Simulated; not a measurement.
# NaNbO3 (Lueshite): converging the G0W0 gap, part 2 of 2

Aim: see how the G0W0 gap of NaNbO3 (Lueshite) on LDA moves with empty bands and screening cutoff, and what each rung costs.

G0W0 on LDA, plane waves, PAW. Known limits of the many-body steps: not at the basis limit; no spin-orbit coupling; coarse k mesh.

So far. Step 4 (654 empty bands, screening to 180 eV): Against the run with 4×4×4 mesh, 303 empty bands, screening to 108 eV, the gap moves by +0.05 eV.

### Step 5. Changing the k mesh: 2×2×2 mesh, 303 empty bands, screening to 108 eV

A second mesh at equal bands and cutoff isolates the sampling error. Bands and cutoff differ from the step before, so it is read against an earlier run that matches them.

input.yaml reads:

```yaml
crystal:
  lattice:
    - [2.7428292764, 1.5835732211, 4.576709489]
    - [-2.7428292764, 1.5835732211, 4.576709489]
    - [0.0, -3.1671464421, 4.576709489]
  atoms:
    - { symbol: Na, position: [0.0019519153, 0.0019519153, 0.0019519153] }
    - { symbol: Na, position: [0.5019519153, 0.5019519153, 0.5019519153] }
    - { symbol: Nb, position: [0.7394924672, 0.7394924672, 0.7394924672] }
    - { symbol: Nb, position: [0.2394924672, 0.2394924672, 0.2394924672] }
    - { symbol: O, position: [0.9705623908, 0.4124732411, 0.5405199856] }
    - { symbol: O, position: [0.4124732411, 0.5405199856, 0.9705623908] }
    - { symbol: O, position: [0.5405199856, 0.9705623908, 0.4124732411] }
    - { symbol: O, position: [0.9124732411, 0.4705623908, 0.0405199856] }
    - { symbol: O, position: [0.0405199856, 0.9124732411, 0.4705623908] }
    - { symbol: O, position: [0.4705623908, 0.0405199856, 0.9124732411] }
kpoints:
  mp_grid: { grid: [2, 2, 2] }
hamiltonian:
  xc: lda
scf:
  occupations: { method: fixed }
gw:
  n_empty_bands: 303
  ecut_chi: 108
  qp_bands: [v3, c3]
  qp_kpoints: band_edges
  screening: { model: contour_deformation }
```

Launch:

```
$ dft run input.yaml --threads 3 --pin off --max-ram 92160MiB --backend cuda --events-out ev --progress --plain --runs-dir out --devices 1 --max-vram 13GiB  # rebuilt from the run's record
```

Numbers of over 12 decimals in the logs are rounded to 6 here.

Log:

```text
GPUs: using 1 of 1 available (devices: 1).
[...]
concurrent solve slots: 2 of 3 are kept, ahead of what memory takes: no pass of the eigensolver takes more rounds on 2
[...]
GPU FFT provider: cuFFT
GPU libraries: cuBLAS 13.8.2, cuFFT 12.4.0, cuSOLVER 12.3.4
Crystal: 10 atoms, lattice volume = 119.273 Å³
Basis set: ecut = 420 eV, 2331 PW (Γ)
[...]
1    39      6.5933   -25.5324     4.7792   -20.4688  0.7186     6.3072     6.3089  root
[...]
3    40      6.5438   -25.5905     4.8432   -20.4464  0.7188     6.2410     6.2428  root
     3    41     11.1393   -13.3145    -5.3461   -19.9458  0.7557    12.4588    12.4245  root
     3    42     11.1393   -13.3145    -5.3461   -19.9458  0.7557    12.4588    12.4245  root
     3    43     11.4224   -14.3308    -5.2630   -20.9353  0.7477    12.8022    12.7639  root
[key lines of the parts left out:]
SCF converged after 7 iterations
Free energy (F): -15160.448014 eV
Fermi energy:    7.018601 eV
```

Wall time 9.4 s (1 × NVIDIA H100 80GB HBM3 (shared by 6 runs) with 3 threads of AMD EPYC 7R13 (Zen 3), shared host); peak memory 1.2 GiB; 8.1 s of CPU time.

Numbers from this step:

```yaml
bands_summed: 343
rpa_eps_infinity_on_this_mesh_eigenvalues: 5.664, 5.664, 5.703
plane_waves_in_the_screening_matrix: 313
g0w0_gap_on_the_mesh: 4.202 eV
k_of_the_valence_top: 0, 0, 0
k_of_the_conduction_bottom: 0, 0, 0
starting_gap_on_the_mesh: 2.691 eV
least_direct_g0w0_gap_on_the_computed_points: 4.202 eV
```

Against the run with 4×4×4 mesh, 303 empty bands, screening to 108 eV, the gap moves by −0.04 eV, while the start moved by −0.03 eV.

### Step 6. Changing the frequency model: 4×4×4 mesh, 654 empty bands, screening to 180 eV, plasmon pole

A plasmon pole stands in for the full frequency dependence of the screening; this run shows what that costs in accuracy. Bands and cutoff differ from the step before, so it is read against an earlier run that matches them.

input.yaml, as its differences from that of step 5:

```diff
@@ -17,3 +17,3 @@
 kpoints:
-  mp_grid: { grid: [2, 2, 2] }
+  mp_grid: { grid: [4, 4, 4] }
 hamiltonian:
@@ -23,6 +23,6 @@
 gw:
-  n_empty_bands: 303
-  ecut_chi: 108
+  n_empty_bands: 654
+  ecut_chi: 180.0
   qp_bands: [v3, c3]
   qp_kpoints: band_edges
-  screening: { model: contour_deformation }
+  screening: { model: godby_needs }
```

Log:

```text
GPUs: using 1 of 1 available (devices: 1).
[...]
GPU FFT provider: cuFFT
GPU libraries: cuBLAS 13.8.2, cuFFT 12.4.0, cuSOLVER 12.3.4
Crystal: 10 atoms, lattice volume = 119.273 Å³
Basis set: ecut = 420 eV, 2331 PW (Γ)
Bands: 50, of which v1, the nominal top of the filled ones, is band 40 counted from 1 (39 counted from 0)
Symmetry: 6 space group operations
[...]
k-points: 13 of 64 (time reversal used)
[...]
1    39      6.8516   -25.6032     4.4822   -20.7051  0.7655     6.4347     6.4357  root
[...]
12    40      6.5219   -25.4658     4.5563   -20.4484  0.7665     6.0595     6.0608  root
    12    41     11.1451   -13.3957    -5.2696   -19.9445  0.7991    12.4327    12.4243  root
    12    42     11.1451   -13.3957    -5.2696   -19.9445  0.7991    12.4327    12.4243  root
    12    43     11.4269   -14.3813    -5.2171   -20.9322  0.7934    12.7704    12.7607  root
[key lines of the parts left out:]
SCF converged after 7 iterations
Free energy (F): -15160.569184 eV
Fermi energy:    6.995906 eV
```

Run time: 2 min. Hardware: 1 × NVIDIA H100 80GB HBM3 (shared by 6 runs) with 3 threads; peak memory 5 GiB.

Numbers from this step:

- bands summed: 694
- plasmon-pole fit frequency: 30.41 eV
- RPA ε∞ on this mesh (eigenvalues): 5.029, 5.304, 5.304
- plane waves in the screening matrix: 647
- G0W0 gap on the mesh: 4.306 eV
- k of the valence top: 0, 0, 0
- k of the conduction bottom: 0, 0, 0
- starting gap on the mesh: 2.723 eV
- least direct G0W0 gap on the computed points: 4.306 eV

Against the run with 4×4×4 mesh, 654 empty bands, screening to 180 eV, the gap moves by +0.014 eV.

### Step 7. Changing the files and raising the bands: 4×4×4 mesh, 969 empty bands, screening to 234 eV, hard PAW files

Other atomic data (hard PAW) test the pseudisation: the cutoff goes from 420 to 930 eV, with the same valence electrons. Bands and screening cutoff change too, so the step is no clean test of the files.

input.yaml, as its differences from that of step 6:

```diff
@@ -20,2 +20,3 @@
   xc: lda
+  pseudopotentials: { kind: paw, source: dft }
 scf:
@@ -23,6 +24,6 @@
 gw:
-  n_empty_bands: 654
-  ecut_chi: 180.0
+  n_empty_bands: 969
+  ecut_chi: 234.0
   qp_bands: [v3, c3]
   qp_kpoints: band_edges
-  screening: { model: godby_needs }
+  screening: { model: contour_deformation }
```

Log:

```text
GPUs: using 1 of 1 available (devices: 1).
[...]
GPU FFT provider: cuFFT
GPU libraries: cuBLAS 13.8.2, cuFFT 12.4.0, cuSOLVER 12.3.4
Crystal: 10 atoms, lattice volume = 119.273 Å³
Basis set: ecut = 930 eV, 7733 PW (Γ)
Bands: 50, of which v1, the nominal top of the filled ones, is band 40 counted from 1 (39 counted from 0)
Symmetry: 6 space group operations
[...]
k-points: 13 of 64 (time reversal used)
[...]
1    39      6.7672   -25.6049     4.2369   -20.7076  0.7171     6.0982     6.1068  root
[...]
12    40      6.4367   -25.4685     4.3356   -20.4523  0.7145     5.7462     5.7560  root
    12    41     11.0607   -13.3858    -5.5683   -19.9336  0.7541    12.0582    12.0402  root
    12    42     11.0607   -13.3858    -5.5683   -19.9336  0.7541    12.0582    12.0402  root
    12    43     11.3431   -14.3702    -5.5535   -20.9202  0.7444    12.3597    12.3396  root
[key lines of the parts left out:]
SCF converged after 8 iterations
Free energy (F): -15176.178359 eV
Fermi energy:    6.912106 eV
```

Elapsed: 3.7 min, on 1 × NVIDIA H100 80GB HBM3 (shared by 6 runs) with 3 threads; peak memory 5.3 GiB.

Numbers from this step:

| Item | Value |
| --- | --- |
| bands summed | 1009 |
| RPA ε∞ on this mesh (eigenvalues) | 5.027, 5.303, 5.303 |
| plane waves in the screening matrix | 947 |
| G0W0 gap on the mesh | 4.326 eV |
| k of the valence top | 0, 0, 0 |
| k of the conduction bottom | 0, 0, 0 |
| starting gap on the mesh | 2.719 eV |
| least direct G0W0 gap on the computed points | 4.326 eV |

Against the run with 4×4×4 mesh, 654 empty bands, screening to 180 eV, the gap moves by +0.03 eV.

### Step 8. The runs together

Times are wall times on 1 × NVIDIA H100 80GB HBM3 (shared by 6 runs) with 3 threads of AMD EPYC 7R13 (Zen 3), shared host, good to a factor of about two.

```csv
mesh,files,frequency,bands summed,cutoff (eV),start (eV),G0W0 (eV),time,host memory (GiB)
4×4×4,default PAW,contour deformation,147,54,2.723,4.368,19 s,1.2
4×4×4,default PAW,contour deformation,343,108,2.723,4.241,31 s,1.5
4×4×4,default PAW,contour deformation,694,180,2.723,4.293,63 s,2.5
2×2×2,default PAW,contour deformation,343,108,2.691,4.202,9.4 s,1.2
4×4×4,default PAW,plasmon pole,694,180,2.723,4.306,2 min,5.0
4×4×4,hard PAW,contour deformation,1009,234,2.719,4.326,3.7 min,5.3
```

How the two edges are built up, in eV (the quasiparticle level is the starting level plus Σx plus Σc less Vxc):

```csv
run,edge,start,Σx,Σc,Vxc,Z,QP
147 bands,valence top,7.00,-25.71,4.87,-20.84,0.73,7.00
147 bands,conduction bottom,9.72,-13.52,-4.22,-19.39,0.78,11.37
343 bands,valence top,7.00,-25.71,4.62,-20.84,0.72,6.74
343 bands,conduction bottom,9.72,-13.52,-4.60,-19.39,0.78,10.99
694 bands,valence top,7.00,-25.71,4.38,-20.84,0.72,6.50
694 bands,conduction bottom,9.72,-13.52,-4.79,-19.39,0.77,10.80
```

### Step 9. Results

```yaml
147_bands_54_ev: 4.368 eV
343_bands_108_ev: 4.241 eV
694_bands_180_ev: 4.293 eV
mesh_and_start: 4×4×4, LDA
```

In words: From 147 to 694 bands the gap moves by −0.07 eV while the time grows 3.3-fold. Σc changes by −0.50 eV at the valence top and −0.57 eV at the conduction bottom, so the levels themselves move more than the gap between them. The gap turns back along the series, so no limit is drawn from it. On the 2×2×2 mesh in place of 4×4×4 the gap differs by −0.04 eV, of which −0.03 eV is already in the start. The plasmon-pole model gives +0.01 eV against contour deformation, 1 % of the correction, and saved no time in this program. With hard PAW files and 1009 bands the gap is 4.33 eV. The many-body steps are scalar-relativistic: spin-orbit coupling is not in them.

[Paths, hosts, dates, memory and timing lines, banners, echoed tables and standing remarks are left out of the program output.]

[Logs are printed without paths, hosts, clocks, repeated set-up lines and the standing remarks that a program may print on its own settings, such as how far it seeks lower states.]

[Runs of the session that timed out or met a known fault of the program may be left out.]

[Cells called generated may have been cut or substituted from an entry of the Crystallography Open Database or the Materials Project.]

[Hosts, paths, dates, database ids (printed as entryN), source tags and the programs' standing remarks are cut or masked in the printed files.]
